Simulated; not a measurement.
# Li6MgBr8 (Fm-3m): H_i (antibonding, by Br), q = −1

Wanted: the geometry of H_i (antibonding, by Br) at charge −1 in Li6MgBr8 (Fm-3m), and the states that it brings. We take a cell of 60 host atoms with 1 H put in.

Method: plane-wave PAW DFT, PBEsol; relaxation and single points of a defect supercell at fixed charge in a uniform background.

## 1. The starting structure

The cell holds 61 atoms: 24 Li, 4 Mg, 32 Br and 1 H. Its edges and angles: a = 10.847 Å, b = 10.847 Å, c = 10.847 Å, α = 90.0°, β = 90.0°, γ = 90.0°. It derives from Li6MgBr8 (space group Fm-3m). Nearest the centre at fractional (0.500, 0.500, 0.609): H61 at 0.00 Å, Br52 at 1.58 Å, Br60 at 3.01 Å, Br44 at 3.01 Å, Br39 at 3.01 Å, Br46 at 3.01 Å, Li16 at 3.11 Å, Li12 at 3.11 Å. The cell carries charge −1.

Screening for the image-charge correction: ε∞ = 3.52, ε0 = 11.03, from a response run on this crystal (DFPT, PBEsol) at that run's own cell.

The cell's shortest repeat is 10.8 Å.

## 2. Relaxing the atoms, PBEsol

Each atom starts 0.05 Å or so off its site in a random direction: a symmetric start keeps its symmetry, and would miss off-centre moves and Jahn–Teller distortions. Forces are taken at one point at (¼, ¼, ¼). The cell holds 1 electron more than the neutral one, with a uniform background that keeps it neutral on the whole.

qm1.relax/input.yaml reads:

```yaml
crystal:
  lattice:
    - [10.84714592, 0.0, 0.0]
    - [0.0, 10.84714592, 0.0]
    - [0.0, 0.0, 10.84714592]
  atoms:
    - { symbol: Li, position: [0.25, 0.0, 0.25] }
    - { symbol: Li, position: [0.25, 0.5, 0.75] }
    - { symbol: Li, position: [0.75, 0.0, 0.75] }
    - { symbol: Li, position: [0.75, 0.5, 0.25] }
    - { symbol: Li, position: [0.0, 0.25, 0.25] }
    - { symbol: Li, position: [0.0, 0.75, 0.75] }
    - { symbol: Li, position: [0.5, 0.25, 0.75] }
    - { symbol: Li, position: [0.5, 0.75, 0.25] }
    - { symbol: Li, position: [0.0, 0.25, 0.75] }
    - { symbol: Li, position: [0.0, 0.75, 0.25] }
    - { symbol: Li, position: [0.5, 0.25, 0.25] }
    - { symbol: Li, position: [0.5, 0.75, 0.75] }
    - { symbol: Li, position: [0.25, 0.0, 0.75] }
    - { symbol: Li, position: [0.25, 0.5, 0.25] }
    - { symbol: Li, position: [0.75, 0.0, 0.25] }
    - { symbol: Li, position: [0.75, 0.5, 0.75] }
    - { symbol: Li, position: [0.25, 0.25, 0.0] }
    - { symbol: Li, position: [0.25, 0.75, 0.5] }
    - { symbol: Li, position: [0.75, 0.25, 0.5] }
    - { symbol: Li, position: [0.75, 0.75, 0.0] }
    - { symbol: Li, position: [0.25, 0.25, 0.5] }
    - { symbol: Li, position: [0.25, 0.75, 0.0] }
    - { symbol: Li, position: [0.75, 0.25, 0.0] }
    - { symbol: Li, position: [0.75, 0.75, 0.5] }
    - { symbol: Mg, position: [0.0, 0.0, 0.0] }
    - { symbol: Mg, position: [0.0, 0.5, 0.5] }
    - { symbol: Mg, position: [0.5, 0.0, 0.5] }
    - { symbol: Mg, position: [0.5, 0.5, 0.0] }
    - { symbol: Br, position: [0.25, 0.25, 0.25] }
    - { symbol: Br, position: [0.25, 0.75, 0.75] }
    - { symbol: Br, position: [0.75, 0.25, 0.75] }
    - { symbol: Br, position: [0.75, 0.75, 0.25] }
    - { symbol: Br, position: [0.25, 0.25, 0.75] }
    - { symbol: Br, position: [0.25, 0.75, 0.25] }
    - { symbol: Br, position: [0.75, 0.25, 0.25] }
    - { symbol: Br, position: [0.75, 0.75, 0.75] }
    - { symbol: Br, position: [0.0, 0.24494824, 0.0] }
    - { symbol: Br, position: [0.0, 0.74494824, 0.5] }
    - { symbol: Br, position: [0.5, 0.24494824, 0.5] }
    - { symbol: Br, position: [0.5, 0.74494824, 0.0] }
    - { symbol: Br, position: [0.25505176, 0.0, 0.5] }
    - { symbol: Br, position: [0.25505176, 0.5, 0.0] }
    - { symbol: Br, position: [0.75505176, 0.0, 0.0] }
    - { symbol: Br, position: [0.75505176, 0.5, 0.5] }
    - { symbol: Br, position: [0.24494824, 0.0, 0.0] }
    - { symbol: Br, position: [0.24494824, 0.5, 0.5] }
    - { symbol: Br, position: [0.74494824, 0.0, 0.5] }
    - { symbol: Br, position: [0.74494824, 0.5, 0.0] }
    - { symbol: Br, position: [0.0, 0.0, 0.75505176] }
    - { symbol: Br, position: [0.0, 0.5, 0.25505176] }
    - { symbol: Br, position: [0.5, 0.0, 0.25505176] }
    - { symbol: Br, position: [0.5, 0.5, 0.75505176] }
    - { symbol: Br, position: [0.0, 0.0, 0.24494824] }
    - { symbol: Br, position: [0.0, 0.5, 0.74494824] }
    - { symbol: Br, position: [0.5, 0.0, 0.74494824] }
    - { symbol: Br, position: [0.5, 0.5, 0.24494824] }
    - { symbol: Br, position: [0.0, 0.25505176, 0.5] }
    - { symbol: Br, position: [0.0, 0.75505176, 0.0] }
    - { symbol: Br, position: [0.5, 0.25505176, 0.0] }
    - { symbol: Br, position: [0.5, 0.75505176, 0.5] }
    - { symbol: H, position: [0.5, 0.5, 0.608986] }
  host:
    repeats: [1, 1, 1]
    atoms:
      - { symbol: Li, position: [0.25, 0.0, 0.25] }
      - { symbol: Li, position: [0.25, 0.5, 0.75] }
      # ... 58 more atoms of the perfect host
total_charge: -1
basis:
  ecutwfc: 420
  xc_grid: 2
hamiltonian:
  xc: pbesol
kpoints:
  mp_grid: { grid: [1, 1, 1], shift: [0.25, 0.25, 0.25] }
scf:
  occupations: { method: fixed }
  max_iter: 80
output:
  forces: true
  charged_corrections:
    epsilon: 3.52
    static_epsilon: 11.03
    defect_position: [0.5, 0.5, 0.608986]
relax:
  f_tol: 0.02
  max_steps: 80
  random_displacement: { amplitude: 0.05, seed: 8696 }
checkpoint:
  write: "../qm1.relax.run"
  compress: false
  write_wavefunctions: true
  write_every: 100000
```

The run is started by

```bash
$ dft run input.yaml --threads 4 --pin off --max-ram 7536MiB --backend cpu --events-out ev --progress --plain --runs-dir out
```

Numbers of over 12 decimals in the logs are rounded to 6 here.

The log of the run:

```text
[... repeated set-up lines and file paths are left out, and long positions are rounded to six places ...]
Engine: dft, aarch64-unknown-linux-gnu
Pseudopotentials: kind: paw
Pseudopotential: Li, paw, valence charge 3, recommended cutoff 420 eV (normal), Li.paw
Pseudopotential: Mg, paw, valence charge 10, recommended cutoff 420 eV (normal), Mg.paw
Pseudopotential: Br, paw, valence charge 7, recommended cutoff 420 eV (normal), Br.paw
Pseudopotential: H, paw, valence charge 1, recommended cutoff 420 eV (normal), H.paw
Functional definition: PBEsol
  exchange = pbesol_x
  correlation = pbesol_c
Crystal: 61 atoms, lattice volume = 1276.281 Å³
Basis set: ecut = 420 eV, 24885 PW (Γ), exchange–correlation on 150×150×150 points (8 copies of the dense FFT grid, shifted against one another)
Bands: 230, of which v1, the nominal top of the filled ones, is band 169 counted from 1 (168 counted from 0)
Symmetry: 1 space group operations
k-points: 1
Non-local potential: Li, projectors of the file, l = 0: 3, l = 1: 2, l = 2: 1
Non-local potential: Mg, projectors of the file, l = 0: 3, l = 1: 2, l = 2: 1
Non-local potential: Br, projectors of the file, l = 0: 2, l = 1: 2, l = 2: 2
Non-local potential: H, projectors of the file, l = 0: 2, l = 1: 1
PAW form: soft (Blöchl's): semilocal exchange-correlation on the pseudo side does not see the compensation charge
PAW frozen core: Mg, regenerated for the run's functional, and the local potential with it (the file was generated under x = pbe(κ = 0.804, μ = 0.219515), c = pbe(β = 0.066725))
PAW frozen core: Br, regenerated for the run's functional, and the local potential with it (the file was generated under x = pbe(κ = 0.804, μ = 0.219515), c = pbe(β = 0.066725))
PAW one-centre angular grid: Li, 110 points (default); XC on 64 Gauss nodes
PAW one-centre angular grid: Mg, 110 points (default); XC on 64 Gauss nodes
PAW one-centre angular grid: Br, 110 points (default); XC on 64 Gauss nodes
PAW one-centre angular grid: H, 110 points (default); XC on 64 Gauss nodes
Initial density: superposition of atomic densities (neutral atoms scaled as one to the charged cell's electrons: chi_scale 0, normalization atom), corrected by the library's trained network
Initial wavefunctions: pseudopotential atomic-orbital guess
Functional: x = pbesol(κ = 0.804, μ = 0.123457), c = pbesol(β = 0.046)
SCF iter   1: F=—  HF=-100187.218273 eV  |F-HF|=—  |Δ(HF+E_count)|=         —  Δρ=1.20e-2  dr2=5.75e0  ethr=1.77e-3  ⟨swp⟩=7.0  Hψ=723  notcnv=0  defer=58
preconditioner: auto → Resta (q_TF=auto, 2.186 Å⁻¹)  ε∞=2.9  [insulator: Δε(μ)=2.331 eV  Ē_g=12.017 eV  n_scr=250 (ndim 8)  ℏωp=16.6 eV  f_vac=0.005  ε∞_Penn≈2.9]
SCF iter   2: F=—  HF=-100185.738183 eV  |F-HF|=—  |Δ(HF+E_count)|=    1.48e0  Δρ=4.26e-3  dr2=6.33e-1  ethr=1.70e-3  ⟨swp⟩=3.0  Hψ=352  notcnv=0  defer=59
SCF iter   3: F=—  HF=-100185.579550 eV  |F-HF|=—  |Δ(HF+E_count)|=   1.59e-1  Δρ=1.99e-3  dr2=6.73e-2  ethr=1.87e-4  ⟨swp⟩=3.0  Hψ=340  notcnv=0  defer=59
SCF iter   4: F=—  HF=-100185.573705 eV  |F-HF|=—  |Δ(HF+E_count)|=   5.84e-3  Δρ=6.70e-4  dr2=2.06e-2  ethr=1.99e-5  ⟨swp⟩=4.0  Hψ=312  notcnv=0  defer=59
SCF iter   5: F=—  HF=-100185.571692 eV  |F-HF|=—  |Δ(HF+E_count)|=   2.01e-3  Δρ=3.04e-4  dr2=3.73e-3  ethr=6.08e-6  ⟨swp⟩=4.0  Hψ=281  notcnv=0  defer=59
SCF iter   6: F=—  HF=-100185.570192 eV  |F-HF|=—  |Δ(HF+E_count)|=   1.50e-3  Δρ=6.23e-5  dr2=1.83e-4  ethr=1.10e-6  ⟨swp⟩=2.0  Hψ=328  notcnv=0  defer=59
SCF iter   7: F=—  HF=-100185.570214 eV  |F-HF|=—  |Δ(HF+E_count)|=   2.23e-5  Δρ=2.39e-5  dr2=1.57e-5  ethr=5.43e-8  ⟨swp⟩=3.0  Hψ=290  notcnv=0  defer=59
SCF iter   8: F=-100185.570220 eV  HF=-100185.570220 eV  |F-HF|=3.98e-7  |Δ(HF+E_count)|=   5.50e-6  Δρ=7.07e-6  dr2=1.72e-6  ethr=2.96e-9  ⟨swp⟩=5.0  Hψ=699  notcnv=0
SCF 1 converged in 8 iterations: F = -100185.570220 eV  dr2 = 1.72e-6
  greatest PAW one-centre occupation: 1.000 electrons in one spin orbital (limit 2), on the Mg atom at site 27 (counted from 0), in its partial waves of l = 0
relax step   1: F+E_penalty+E_count = -100185.57022007 eV  Δ(F+E_penalty+E_count) = +0.000e0 eV  max|allowed force component| = 3.710e0 eV/Å  Δτ_max = 0.0000 Å  (8 SCF iters, dr2 threshold 1.00e-5 eV, accepted)
[... the SCF cycles and remarks between the steps are left out from here to the last step ...]
relax step   2: F+E_penalty+E_count = -100186.32664240 eV  Δ(F+E_penalty+E_count) = -7.564e-1 eV  max|allowed force component| = 2.181e0 eV/Å  Δτ_max = 0.1943 Å  (5 SCF iters, dr2 threshold 1.00e-4 eV, accepted)
relax step   3: F+E_penalty+E_count = -100186.80080791 eV  Δ(F+E_penalty+E_count) = -4.742e-1 eV  max|allowed force component| = 1.150e0 eV/Å  Δτ_max = 0.1947 Å  (5 SCF iters, dr2 threshold 1.00e-4 eV, accepted)
relax step   4: F+E_penalty+E_count = -100187.07998178 eV  Δ(F+E_penalty+E_count) = -2.792e-1 eV  max|allowed force component| = 5.101e-1 eV/Å  Δτ_max = 0.1950 Å  (5 SCF iters, dr2 threshold 1.00e-4 eV, accepted)
relax step   5: F+E_penalty+E_count = -100187.19874591 eV  Δ(F+E_penalty+E_count) = -1.188e-1 eV  max|allowed force component| = 2.480e-1 eV/Å  Δτ_max = 0.2000 Å  (5 SCF iters, dr2 threshold 5.12e-5 eV, accepted)
relax step   6: F+E_penalty+E_count = -100187.23538261 eV  Δ(F+E_penalty+E_count) = -3.664e-2 eV  max|allowed force component| = 6.960e-2 eV/Å  Δτ_max = 0.2000 Å  (5 SCF iters, dr2 threshold 1.21e-5 eV, accepted)
relax step   7: F+E_penalty+E_count = -100187.23936905 eV  Δ(F+E_penalty+E_count) = -3.986e-3 eV  max|allowed force component| = 1.545e-2 eV/Å  Δτ_max = 0.1237 Å  (7 SCF iters, accepted)
SCF iter   1: F=—  HF=-100187.241774 eV  |F-HF|=—  |Δ(HF+E_count)|=         —  Δρ=4.56e-4  dr2=2.18e-3  ethr=1.00e-5  ⟨swp⟩=6.0  Hψ=393  notcnv=0  defer=59
SCF iter   2: F=—  HF=-100187.241422 eV  |F-HF|=—  |Δ(HF+E_count)|=   3.52e-4  Δρ=2.41e-4  dr2=6.35e-4  ethr=6.45e-7  ⟨swp⟩=2.0  Hψ=376  notcnv=0  defer=59
SCF iter   3: F=—  HF=-100187.241302 eV  |F-HF|=—  |Δ(HF+E_count)|=   1.20e-4  Δρ=2.19e-5  dr2=9.88e-6  ethr=1.88e-7  ⟨swp⟩=2.0  Hψ=345  notcnv=0  defer=59
SCF iter   4: F=—  HF=-100187.239913 eV  |F-HF|=—  |Δ(HF+E_count)|=   1.39e-3  Δρ=9.50e-6  dr2=1.71e-6  ethr=2.92e-9  ⟨swp⟩=3.0  Hψ=347  notcnv=0  defer=53
SCF iter   5: F=—  HF=-100187.239914 eV  |F-HF|=—  |Δ(HF+E_count)|=   4.07e-7  Δρ=3.74e-6  dr2=3.50e-7  ethr=5.07e-10  ⟨swp⟩=3.0  Hψ=274  notcnv=0  defer=53
SCF iter   6: F=-100187.239914 eV  HF=-100187.239914 eV  |F-HF|=1.09e-8  |Δ(HF+E_count)|=   2.76e-8  Δρ=1.10e-6  dr2=2.46e-8  ethr=2.96e-11  ⟨swp⟩=6.0  Hψ=695  notcnv=0
SCF 8 converged in 6 iterations: F = -100187.239914 eV  dr2 = 2.46e-8
relax step   8: F+E_penalty+E_count = -100187.23991366 eV  Δ(F+E_penalty+E_count) = -5.446e-4 eV  max|allowed force component| = 1.029e-2 eV/Å  Δτ_max = 0.0244 Å  (6 SCF iters, accepted)
NSCF: frozen V_eff on 1 k-points
the band table was solved once a step of the walk had ended and its energy, with any forces and stress, was formed, with the checks that follow a solve (1291 applications of the Hamiltonian). They found nothing against the state; [...]
SCF converged after 6 iterations
Free energy (F): -100187.239914 eV
Harris-Foulkes:  -100187.239914 eV  (|F-HF|=1.09e-8)
Internal energy: -100187.239914 eV  (E = F + TS)
E sigma→0 (E₀):  -100187.239914 eV
Fermi energy:    6.415559 eV
--- Per-component energies (eV) ---
  E_band       = -3965.910514
  E_kinetic    = 5141.977910
  E_local      = -16995.957812  (includes V_loc(G=0)·N_el)
  E_nonlocal   = 1854.778682
  E_hartree    = 5327.006367
  E_xc         = -8779.809396
  E_vxc        = -3855.783481  (∫ρ·V_xc dr)
  E_paw        = -72088.178172  (= ΣΔE_a)
  E_vpaw       = -764.932659  (= ΣTr[D̂ρ^β])
  E_aug_tail   = -0.000637  (compensation charges beyond the density's cutoff)
  E_ewald      = -14650.244956
  E_core_change = 3.188100  (= ΣΔE_core)
  E_smearing   = -0.000000  (= −TS)
  E_closure    = 0.000000  (closes the sum)
  E_deformation_potential = -10.787066  (in the stress; not in F)
  Σ components = -100187.239914   (vs F -100187.239914, Δ=0.00e0)
--- Forces (eV/Å), atoms counted from 1 ---
  atom   1  Li     0.00249919     0.00008547     0.00073264
  atom   2  Li     0.00292339     0.00065616    -0.00077681
  [... 4 atoms left out ...]
  atom   7  Li     0.00096294     0.00241445    -0.00143441
  [... 4 atoms left out ...]
  atom  12  Li    -0.00110525     0.00085189     0.00377396
  [... 3 atoms left out ...]
  atom  16  Li     0.00161602    -0.00140575     0.00320979
  [... 22 atoms left out ...]
  atom  39  Br    -0.00300427     0.00246272     0.00096873
  [... 4 atoms left out ...]
  atom  44  Br    -0.00382490     0.00361993     0.00025476
  [... 1 atom left out ...]
  atom  46  Br     0.00054616    -0.00228423     0.00405391
  [... 5 atoms left out ...]
  atom  52  Br     0.00583092    -0.00008407    -0.00699509
  [... 7 atoms left out ...]
  atom  60  Br     0.00949581    -0.00228431     0.00417861
  atom  61  H     -0.00681845    -0.00600483     0.00563355
  max |Σ_I F_I| component: 1.25e-4 eV/Å
--- Charged-cell corrections in eV (Makov–Payne, q = -1.000 e, ε = 11.030) ---
  F (periodic)     = -100187.239914  (uncorrected; the corrections below are reported, never added to it)
  E_corr1          = +0.170740  (monopole, q²α_M/2εL)
  F Makov-Payne    = -100187.069174  (F + E_corr1; no measured alignment; for a localised charge, not one spread in a band: unchecked)
  no potential alignment in this run, which stands beside a crystal: run the host's input off dft write-host-input, and read the two finished runs by dft place-levels (neither reads a slab, a wire or a sheet, whose cell leaves a vacuum)
--- Band table (eV) ---
  k-point 0: bands = ["-71.4206", "-71.0444", "-71.0443", "-71.0434", [... 222 left out ...] "11.0577", "11.0586", "11.1403", "11.1409"]
--- Relaxed structure (8 steps of the walk, 8 accepted, 0 SCFs on fresh bases) ---
  F+E_penalty+E_count = -100187.23991366 eV   max|allowed force component| = 1.029e-2 eV/Å
  atoms:
    - { symbol: Li, position: [0.252005, 0.000568, 0.253794] }
    - { symbol: Li, position: [0.252439, 0.499840, 0.749499] }
    [... 4 atoms left out ...]
    - { symbol: Li, position: [0.500148, 0.252327, 0.749600] }
    [... 4 atoms left out ...]
    - { symbol: Li, position: [0.499729, 0.744637, 0.746194] }
    [... 3 atoms left out ...]
    - { symbol: Li, position: [0.744818, 0.499397, 0.746351] }
    [... 22 atoms left out ...]
    - { symbol: Br, position: [0.501340, 0.240696, 0.502933] }
    [... 4 atoms left out ...]
    - { symbol: Br, position: [0.761863, 0.498707, 0.500373] }
    [... 1 atom left out ...]
    - { symbol: Br, position: [0.240950, 0.501064, 0.502807] }
    [... 5 atoms left out ...]
    - { symbol: Br, position: [0.498802, 0.498607, 0.762957] }
    [... 7 atoms left out ...]
    - { symbol: Br, position: [0.498759, 0.761613, 0.500237] }
    - { symbol: H, position: [0.503024, 0.502762, 0.502696] }
```

Run time: 86 s. Hardware: 4 threads of Arm Neoverse V1, shared host; peak memory 2 GiB; 5.5 min of CPU time.

Step by step:

| step | energy less that of the first step (eV) | largest force component (eV/Å) |
| --- | --- | --- |
| 1 | 0.0000 | 3.7101 |
| 2 | -0.7564 | 2.1814 |
| 3 | -1.2306 | 1.1500 |
| 4 | -1.5098 | 0.5101 |
| 5 | -1.6285 | 0.2480 |
| 6 | -1.6652 | 0.0696 |
| 7 | -1.6691 | 0.0154 |
| 8 | -1.6697 | 0.0103 |

The atoms that moved most (Å, from the sites as typed, ahead of the random displacement, the mean shift of all atoms taken out):

| atom | dx | dy | dz | length |
| --- | --- | --- | --- | --- |
| H61 | 0.029 | 0.029 | -1.153 | 1.154 |
| Br52 | -0.017 | -0.016 | 0.085 | 0.089 |
| Li24 | -0.059 | -0.058 | 0.011 | 0.084 |
| Li11 | 0.006 | 0.048 | 0.065 | 0.081 |
| Li14 | 0.046 | 0.005 | 0.063 | 0.079 |
| Li12 | -0.007 | -0.059 | -0.042 | 0.073 |
| Li16 | -0.060 | -0.008 | -0.040 | 0.072 |
| Br60 | -0.017 | 0.070 | 0.002 | 0.072 |

The largest force component ends at 0.0103 eV/Å, within the tolerance of 0.02 eV/Å. The energy fell by 1.67 eV, counted from the randomly displaced start.

Neighbours of H61 at the end:

| atom | distance (Å) |
| --- | --- |
| Br44 | 2.808 |
| Br60 | 2.808 |
| Br52 | 2.824 |
| Br56 | 2.827 |
| Br39 | 2.843 |
| Br46 | 2.843 |
| Li24 | 3.711 |
| Li12 | 3.723 |
| Li16 | 3.724 |
| Li4 | 3.782 |

(Continued in part 2 of 2.)

[Logs are printed without paths, hosts, clocks, repeated set-up lines and the standing remarks that a program may print on its own settings, such as how far it seeks lower states.]

[Hosts, paths, dates, database ids (printed as entryN), source tags and the programs' standing remarks are cut or masked in the printed files.]

[A defect's name tells the site on which it was built; relaxed atoms can leave that site.]

[For some hosts the program warned that the k-mesh of the response run may be too coarse for force constants and the static dielectric constant; such warnings are not shown here.]
